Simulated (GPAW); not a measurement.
**CaF2 (Fluorite): what the settings do to the optical spectrum**

Aim: to see which settings the spectrum of CaF2 (Fluorite) depends on, and what each costs.

Method: DFT, PBE, plane-wave PAW (GPAW data sets), scalar-relativistic, RPA, optical limit, in GPAW 26.7.0.

## Step 1: Starting point

It takes space group Fm-3m (No. 225, cubic). Conventional cell: a = 5.462 Å, b = 5.462 Å, c = 5.462 Å, α = 90.00°, β = 90.00°, γ = 90.00°. Nearest to Ca lie 8 F at 2.37 Å. F has 4 Ca at 2.37 Å nearest. Farther neighbours and most contacts between anions are not listed.

## Step 2: Ground state

The self-consistent density comes first; it also tells whether there is a gap, which decides the occupations and the need for a Drude term.

This step: DFT, PBE, plane-wave PAW (GPAW data sets), scalar-relativistic, ground state (GPAW 26.7.0).

gs.py reads:

```python
from ase import Atoms
from ase.dft.bandgap import bandgap
from gpaw import GPAW, PW, FermiDirac

atoms = Atoms(['Ca', 'F', 'F'],
              cell=[[0.000000000000, 2.731000000000, 2.731000000000],
                    [2.731000000000, 0.000000000000, 2.731000000000],
                    [2.731000000000, 2.731000000000, 0.000000000000]],
              scaled_positions=[[0.000000000000, 0.000000000000, 0.000000000000],
                                [0.750000000000, 0.750000000000, 0.750000000000],
                                [0.250000000000, 0.250000000000, 0.250000000000]],
              pbc=[True, True, True])
atoms.calc = GPAW(mode=PW(500), xc='PBE', kpts={'size': (7, 7, 7), 'gamma': True},
                  occupations=FermiDirac(0.05), maxiter=150, txt='gs.txt')
print('energy (eV)', atoms.get_potential_energy())
print('Fermi level (eV)', atoms.calc.get_fermi_level())
print('valence electrons', atoms.calc.get_number_of_electrons())
print('gap (eV)', bandgap(atoms.calc, output=None)[0])
print('direct gap (eV)', bandgap(atoms.calc, direct=True, output=None)[0])
atoms.calc.write('gs.gpw')
```

Run with:

```bash
> OMP_NUM_THREADS=1 python gs.py
```

Numbers of over 12 decimals in the logs are rounded to 6 here.

Log:

```text
__  _  _
 | _ |_)|_||  |
 |__||  | ||/\| - 26.7.0

Versions:
  Python: 3.12.14
  ASE:    3.29.0
  Numpy:  2.5.5
  Scipy:  1.18.1
  Libxc:  7.0.0

Input parameters:
  mode=PW(ecut=500.0),
  kpts=MonkhorstPack(size=(7, 7, 7), gamma=True),
  maxiter=150,
  occupations=Occupations(name='fermi-dirac', width=0.05, fixmagmom=False),
  xc=XC(name='PBE')

Diagonalizing LCAO Hamiltonian
Converting LCAO to pw mode

[...]
|         11 |         0.718 |     2.000 |
|         12 |         8.244 |     0.000 |

Gap: 7.309 eV
Transition (v -> c):
  (s=0, k=15, n=11, [0.43, 0.43, -0.14]) -> (s=0, k=0, n=12, [0.00, 0.00, 0.00])
Direct/indirect transitions are different
Direct gap: 7.526 eV
Transition at: (s=0, k=0, n=11, [0.00, 0.00, 0.00])

--- standard output ---
energy (eV) -17.116550
Fermi level (eV) 3.250222
valence electrons 24.0
gap (eV) 7.309332
direct gap (eV) 7.525954
[key lines of the parts left out:]
Converged in 9 steps
Free energy:     -17.116550
dipole moment: (-18.015191, -18.015191, -18.015191)  # |e|*Ang
```

The job ended after 4.4 s (1 thread of Arm Neoverse V2, shared host; peak memory 0.13 GiB).

Read-outs, printed or worked out from the files:

| Property | Result |
| --- | --- |
| energy | -17.12 eV |
| Fermi energy | 3.250 eV |
| gap on the k-mesh | 7.309 eV |
| direct gap on the mesh | 7.526 eV |
| electrons | 24 |

There is a gap, 7.31 eV on this mesh (points off the mesh can give less), so no carriers' term is needed.

## Step 3: Bands for the response

The response needs many more empty bands than the density does.

This step: DFT, PBE, plane-wave PAW (GPAW data sets), scalar-relativistic, bands at fixed density (GPAW 26.7.0).

nscf.py reads:

```python
from ase.dft.bandgap import bandgap
from gpaw import GPAW, FermiDirac

calc = GPAW('gs.gpw').fixed_density(kpts={'size': (10, 10, 10), 'gamma': True}, nbands=40, convergence={'bands': 34},
                                    occupations=FermiDirac(0.001), txt='nscf.txt')
print('gap (eV)', bandgap(calc, output=None)[0])
print('direct gap (eV)', bandgap(calc, direct=True, output=None)[0])
print('top band over the Fermi level (eV)', min(calc.get_eigenvalues(kpt=k)[33] for k in range(len(calc.get_ibz_k_points()))) - calc.get_fermi_level())
calc.write('full.gpw', mode='all')
```

Run with:

```bash
> OMP_NUM_THREADS=1 python nscf.py
```

Log:

```text
Diagonalizing LCAO Hamiltonian
Converting LCAO to pw mode
convergence criteria:
- Maximum integral of absolute [eigenst]ate change: 4e-08 eV^2 / valence electron
maximum number of iterations: 150

SCF iterations
|iter     |      energy | eigst |  dens |
|iter:   1||             | +3.38 |       |
|iter:   2||             | +1.82 |       |
|iter:   3||             | +0.74 |       |
[...]
|iter:  10||             | -6.03 |       |
|iter:  11||             | -7.01 |       |
|iter:  12||             | -7.64c|       |
SCF steps: 12
  __  _  _
 | _ |_)|_||  |
 |__||  | ||/\| - 26.7.0

Versions:
  Python: 3.12.14
  ASE:    3.29.0
  Numpy:  2.5.5
  Scipy:  1.18.1
  Libxc:  7.0.0

Input parameters:
  mode=PW(ecut=500.0),
  convergence={'bands': 34},
  gpts=array([20, 20, 20]),
  kpts=MonkhorstPack(size=(10, 10, 10), gamma=True),
  maxiter=150,
  nbands=40,
  occupations=Occupations(name='fermi-dirac', width=0.001, fixmagmom=False),
  parallel={},
  xc=XC(name='PBE')

--- standard output ---
gap (eV) 7.282627
direct gap (eV) 7.525954
top band over the Fermi level (eV) 32.558381
```

Elapsed: 29 s, on 1 thread; peak memory 0.18 GiB.

Read-outs, printed or worked out from the files:

```
gap on the k-mesh : 7.283 eV
```

## Step 4: Dielectric function, RPA

Local fields let the induced charge screen the field inside the cell, which as a rule lowers ε, most along directions where the density is uneven.

This step: DFT, PBE, plane-wave PAW (GPAW data sets), scalar-relativistic, RPA, optical limit (GPAW 26.7.0).

df.py reads:

```python
from gpaw.response.df import DielectricFunction

df = DielectricFunction('full.gpw', frequencies={'type': 'nonlinear', 'domega0': 0.03, 'omega2': 8},
                        ecut=60,
                        eta=0.15,
                        nbands=34,
                        txt='df.txt')
for direction in ['x']:
    df.get_dielectric_function(xc='RPA', direction=direction, filename=f'df_{direction}.csv')
```

Run with:

```bash
> OMP_NUM_THREADS=1 python df.py
```

Log:

```text
Using integrator: PointIntegrator
NonLinearFrequencyDescriptor(from 0.000 to 73.623 eV, 511 points)
Nonperiodic BCs:  [False False False]
Using integrator: PointIntegrator
NonLinearFrequencyDescriptor(from 0.000 to 73.623 eV, 511 points)
Nonperiodic BCs:  [False False False]

Calculating chi0 body with:
    Ground state adapter containing:
    Number of spins: 1
    Number of kpoints: 1000
    Number of irreducible kpoints: 47
    Number of completely occupied states: 12
    Number of partially occupied states: 12

    Linear response parametrization:
    q_c: [0.0, 0.0, 0.0]
[...]
Calculating chi0 optical extensions with:
    Ground state adapter containing:
    Number of spins: 1
    Number of kpoints: 1000
    Number of irreducible kpoints: 47
    Number of completely occupied states: 12
    Number of partially occupied states: 12

    Linear response parametrization:
    Number of frequency points: 511
    Planewave cutoff: 60.0
    Number of bands: 34
    Number of planewaves: 51
    Broadening (eta): 0.15
Integrating chi0 head and wings.

Symmetries of q_c:
    Direct symmetries (Uq -> q): 48
    Indirect symmetries (TUq -> q): 0
In total 48 allowed symmetries.

47 groups of equivalent kpoints. 95.3% reduction.

Integral kind: spectral function wings
```

Wall time 5.6 s (1 thread); peak memory 0.26 GiB.

This step gave:

* electronic dielectric constant ε∞, mean over x, y and z (by symmetry where fewer were run): 2.160
* main peak of Im epsilon, first axis: 10.47 eV
* centre of weight of the strongest loss peak in the window: 13.19 eV

Values under the direct gap are tails of Lorentzian lines. Im ε, E ∥ x against photon energy; read off at these points:

| photon energy (eV) | Im ε, E ∥ x |
| --- | --- |
| 0.0 | 0 |
| 0.5 | 0.00107 |
| 1.0 | 0.00218 |
| 1.5 | 0.00334 |
| 2.0 | 0.00459 |
| 2.5 | 0.00598 |
| 3.0 | 0.00757 |
| 3.5 | 0.00942 |
| 4.0 | 0.0117 |
| 4.5 | 0.0144 |
| 5.0 | 0.0180 |
| 5.5 | 0.0228 |
| 6.0 | 0.0297 |
| 6.5 | 0.0406 |
| 7.0 | 0.0620 |
| 7.5 | 0.152 |
| 8.0 | 0.379 |
| 8.5 | 0.677 |
| 9.0 | 0.808 |
| 9.5 | 1.77 |
| 10.0 | 3.65 |
| 10.5 | 4.17 |
| 11.0 | 3.26 |
| 11.5 | 2.47 |
| 12.0 | 2.04 |
| 12.5 | 1.42 |
| 13.0 | 0.736 |
| 13.5 | 0.376 |
| 14.0 | 0.332 |
| 14.5 | 0.353 |
| 15.0 | 0.494 |
| 15.5 | 0.530 |
| 16.0 | 0.598 |
| 16.5 | 0.573 |
| 17.0 | 0.583 |
| 17.5 | 0.597 |
| 18.0 | 0.555 |
| 18.5 | 0.499 |
| 19.0 | 0.558 |
| 19.5 | 0.546 |
| 20.0 | 0.460 |
| 20.5 | 0.584 |
| 21.0 | 0.588 |
| 21.5 | 0.557 |

The Im ε, E ∥ x has its highest peak at 10.4 eV. 

## Step 5: ALDA kernel

ALDA on top of RPA lets exchange and correlation respond too.

This step: DFT, PBE, plane-wave PAW (GPAW data sets), scalar-relativistic, linear-response TDDFT with the ALDA kernel, optical limit (GPAW 26.7.0).

df.py, as its differences from that of step 4:

```diff
@@ -8,2 +8,2 @@
 for direction in ['x']:
-    df.get_dielectric_function(xc='RPA', direction=direction, filename=f'df_{direction}.csv')
+    df.get_dielectric_function(xc='ALDA', direction=direction, filename=f'df_{direction}.csv')
```

Run with:

```bash
> OMP_NUM_THREADS=1 python df.py
```

Log:

```text
Using integrator: PointIntegrator
NonLinearFrequencyDescriptor(from 0.000 to 73.623 eV, 511 points)
Nonperiodic BCs:  [False False False]
Using integrator: PointIntegrator
NonLinearFrequencyDescriptor(from 0.000 to 73.623 eV, 511 points)
Nonperiodic BCs:  [False False False]

Calculating chi0 body with:
    Ground state adapter containing:
    Number of spins: 1
    Number of kpoints: 1000
    Number of irreducible kpoints: 47
    Number of completely occupied states: 12
    Number of partially occupied states: 12

    Linear response parametrization:
    q_c: [0.0, 0.0, 0.0]
[...]
Calculating chi0 optical extensions with:
    Ground state adapter containing:
    Number of spins: 1
    Number of kpoints: 1000
    Number of irreducible kpoints: 47
    Number of completely occupied states: 12
    Number of partially occupied states: 12

    Linear response parametrization:
    Number of frequency points: 511
    Planewave cutoff: 60.0
    Number of bands: 34
    Number of planewaves: 51
    Broadening (eta): 0.15
Integrating chi0 head and wings.

Symmetries of q_c:
    Direct symmetries (Uq -> q): 48
    Indirect symmetries (TUq -> q): 0
In total 48 allowed symmetries.

47 groups of equivalent kpoints. 95.3% reduction.

Integral kind: spectral function wings
```

It took 6.6 s on 1 thread; peak memory 0.48 GiB.

This step gave:

```
electronic dielectric constant ε∞, mean over x, y and z (by symmetry where fewer were run) : 2.230
main peak of Im epsilon, first axis                                                        : 10.44 eV
centre of weight of the strongest loss peak in the window                                  : 13.16 eV
```

The runs together. The Im ε by photon energy; read off at these points:

| photon energy (eV) | base run | ALDA kernel |
| --- | --- | --- |
| 0.0 | 0 | 0 |
| 0.5 | 0.00107 | 0.00115 |
| 1.0 | 0.00218 | 0.00233 |
| 1.5 | 0.00334 | 0.00358 |
| 2.0 | 0.00459 | 0.00493 |
| 2.5 | 0.00598 | 0.00643 |
| 3.0 | 0.00757 | 0.00813 |
| 3.5 | 0.00942 | 0.0101 |
| 4.0 | 0.0117 | 0.0125 |
| 4.5 | 0.0144 | 0.0155 |
| 5.0 | 0.0180 | 0.0194 |
| 5.5 | 0.0228 | 0.0246 |
| 6.0 | 0.0297 | 0.0321 |
| 6.5 | 0.0406 | 0.0440 |
| 7.0 | 0.0620 | 0.0677 |
| 7.5 | 0.152 | 0.167 |
| 8.0 | 0.379 | 0.418 |
| 8.5 | 0.677 | 0.754 |
| 9.0 | 0.808 | 0.918 |
| 9.5 | 1.77 | 1.99 |
| 10.0 | 3.65 | 4.06 |
| 10.5 | 4.17 | 4.48 |
| 11.0 | 3.26 | 3.26 |
| 11.5 | 2.47 | 2.57 |
| 12.0 | 2.04 | 2.08 |
| 12.5 | 1.42 | 1.35 |
| 13.0 | 0.736 | 0.713 |
| 13.5 | 0.376 | 0.371 |
| 14.0 | 0.332 | 0.333 |
| 14.5 | 0.353 | 0.361 |
| 15.0 | 0.494 | 0.511 |
| 15.5 | 0.530 | 0.557 |
| 16.0 | 0.598 | 0.630 |
| 16.5 | 0.573 | 0.615 |
| 17.0 | 0.583 | 0.622 |
| 17.5 | 0.597 | 0.648 |
| 18.0 | 0.555 | 0.592 |
| 18.5 | 0.499 | 0.547 |
| 19.0 | 0.558 | 0.626 |
| 19.5 | 0.546 | 0.602 |
| 20.0 | 0.460 | 0.507 |
| 20.5 | 0.584 | 0.642 |
| 21.0 | 0.588 | 0.668 |
| 21.5 | 0.557 | 0.635 |

ε∞ goes from 2.16 to 2.23, the main peak goes from 10.5 to 10.4 eV and the centre of weight of the strongest loss peak stays at 13.2 eV, at about the same cost with the bands' step included (this step alone took 6.6 s, against 5.6 s).

## Step 6: Results

| Item | Value |
| --- | --- |
| electronic dielectric constant ε∞, mean over x, y and z (by symmetry where fewer were run) (RPA) | 2.16 |
| main peak of Im epsilon, first axis | 10.5 eV |
| centre of weight of the strongest loss peak in the window, first axis | 13.2 eV |

In words: ε∞ moves in “ALDA kernel” (+3 %). On the mesh the gap is 7.28 eV and the least direct gap 7.53 eV, so on this mesh the band edges lie at different points. In the base spectrum excitons and phonon-assisted transitions are missing; PBE gaps are as a rule too small, which pulls the onset down and ε∞ up. The sum runs over mesh points, so small or evenly spaced maxima can still be ripples of the mesh. In this version of GPAW the matrix elements of the optical limit are incomplete, which can lower ε − 1 by up to a tenth where first-row anions or d states rule, and shift it by more in d metals.

[Machine, clock and banner lines and Python warnings are left out of the logs.]

[Logs are printed without paths, hosts, clocks, repeated set-up lines and the standing remarks that a program may print on its own settings, such as how far it seeks lower states.]

[Hosts, paths, dates, database ids (printed as entryN), source tags and the programs' standing remarks are cut or masked in the printed files.]
